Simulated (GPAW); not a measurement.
# A GW run on HgS (P3_221) in GPAW, with inputs changed

A base run on HgS (P3_221), then changed inputs.

Method: PBE and many-body steps on it, plane waves, in GPAW 26.7.0.

Most raw output is cut from this account.

### Step 1. The starting structure

It takes space group P3_221 (No. 154, trigonal). Conventional cell: a = 4.431 Å, b = 4.431 Å, c = 9.746 Å, α = 90.00°, β = 90.00°, γ = 120.00°. Hg has 2 S at 2.39 Å nearest. S has 2 Hg at 2.39 Å nearest. Farther neighbours and most contacts between anions are not listed.

Structure file:

```
Hg S
1.0
     4.43071    0.00000    0.00000
    -2.21535    3.83711    0.00000
     0.00000    0.00000    9.74559
Hg S
3 3
Direct
  0.24155 0.00000 0.66667
  0.75845 0.75845 0.00000
  0.00000 0.24155 0.33333
  0.54349 0.00000 0.16667
  0.45651 0.45651 0.50000
  0.00000 0.54349 0.83333
```

The cell and positions are those that the Materials Project relaxed with its own functionals (PBE, PBE+U or r2SCAN), kept fixed. Spin-orbit coupling is left out unless a step names it.

### Step 2. Base

This step: GPAW 26.7.0; G0W0 on PBE, plane waves, PAW.

Now the one-shot GW correction: screening in the RPA, then the self-energy of the levels asked for.

Input file run.py:

```python
import json
import numpy as np
from gpaw.mpi import world
from gpaw.response.g0w0 import G0W0

gw = G0W0('full.gpw',
    filename='gw',
    kpts=[0, 1],
    bands=(34, 38),
    ecut=30,
    nbands=61,
    integrate_gamma='WS',
    ppa=True)
gw.calculate()
res = {mode: {k: v for k, v in r.items() if k != 'sigma_eskwn'}
       for mode, r in gw.all_results.items()}

if world.rank == 0:
    with open('result.json', 'w') as f:
        json.dump(res, f, default=lambda x: x.tolist())
```

Started as:

```bash
$ mpirun -n 4 gpaw python run.py
```

Elapsed: 19 s, on 4 MPI ranks of Arm Neoverse V1, shared host; peak memory 1.7 GiB; 77 s of CPU time.

This step gave:

```
G0W0 gap on the points computed              : 2.724 eV
least direct G0W0 gap on the computed points : 2.724 eV
Z at the valence top                         : 0.7747
Z at the conduction bottom                   : 0.8062
starting gap on the mesh                     : 1.712 eV
k of the valence top                         : 0, 0, 0
k of the conduction bottom                   : 0, 0, 0
```

The gap on the mesh goes from 1.71 eV to 2.72 eV, a correction of +1.01 eV.

### Step 3. Fit frequency of the plasmon pole

Changes to run.py since step 2:

```diff
@@ -9,6 +9,7 @@
     bands=(34, 38),
-    ecut=30,
-    nbands=61,
+    ecut=40,
+    nbands=95,
     integrate_gamma='WS',
-    ppa=True)
+    ppa=True,
+    E0=10.0)
 gw.calculate()
```

Started as:

```bash
$ mpirun -n 4 gpaw python run.py
```

Run time: 36 s. Hardware: 4 MPI ranks; peak memory 1.7 GiB; 2.4 min of CPU time.

Numbers from this step:

* G0W0 gap on the points computed: 2.706 eV
* least direct G0W0 gap on the computed points: 2.706 eV
* Z at the valence top: 0.7550
* Z at the conduction bottom: 0.7855
* starting gap on the mesh: 1.712 eV
* k of the valence top: 0, 0, 0.5
* k of the conduction bottom: 0, 0, 0

Against G0W0 in GPAW (3×3×2 mesh, 61 bands, screening to 30 eV, Godby-Needs plasmon pole), the gap moves by −0.018 eV.

### Step 4. No empty band in the sums

Changes to run.py since step 3:

```diff
@@ -10,6 +10,5 @@
     ecut=40,
-    nbands=95,
+    nbands=36,
     integrate_gamma='WS',
-    ppa=True,
-    E0=10.0)
+    ppa=True)
 gw.calculate()
```

Started as:

```bash
$ mpirun -n 4 gpaw python run.py
```

It took 10 s on 4 MPI ranks; peak memory 1.7 GiB; 41 s of CPU time.

The run ended normally, though the input holds a fault or crude settings.

The fault put into this input: no empty band in the sums.

### Step 5. The runs together

Times are wall times on 4 MPI ranks of Arm Neoverse V1, shared host, good to a factor of about two.

| run | mesh | bands | screening cutoff (eV) | DFT gap (eV) | gap on the mesh (eV) | direct (eV) | time |
| --- | --- | --- | --- | --- | --- | --- | --- |
| base | 3×3×2 | 61 | 30 | 1.712 | 2.724 | 2.724 | 19 s |
| fit frequency of the plasmon pole | 3×3×2 | 95 | 40 | 1.712 | 2.706 | 2.706 | 36 s |

### Step 6. Results

```yaml
base: 2.724 eV
fit_frequency_of_the_plasmon_pole: 2.706 eV
known_limits: not at the basis limit; no spin-orbit coupling; coarse k mesh
```

Fit frequency of the plasmon pole: −0.018 eV against base (keys changed: ecut_chi, nbands and E0; the shift is their joint effect). Bands and cutoff are finite, so the gap is not at the basis limit. The miss can reach some tenths of an eV and take either sign; the mesh is an error of its own. These stock PAW sets were not made for GW. In the G0W0 runs levels were corrected at 2 k points alone, so a gap called «on the mesh» is the least over those, and an edge elsewhere would be missed. The 3×3×2 mesh is coarse for this cell, which bears on the long-range parts of exchange and screening. The many-body steps are scalar-relativistic: spin-orbit coupling is not in them.

[Paths, hosts, dates, memory and timing lines, banners, echoed tables and standing remarks are left out of the program output.]

[Logs are printed without paths, hosts, clocks, repeated set-up lines and the standing remarks that a program may print on its own settings, such as how far it seeks lower states.]

[Runs of the session that timed out or met a known fault of the program may be left out.]

[Hosts, paths, dates, database ids (printed as entryN), source tags and the programs' standing remarks are cut or masked in the printed files.]
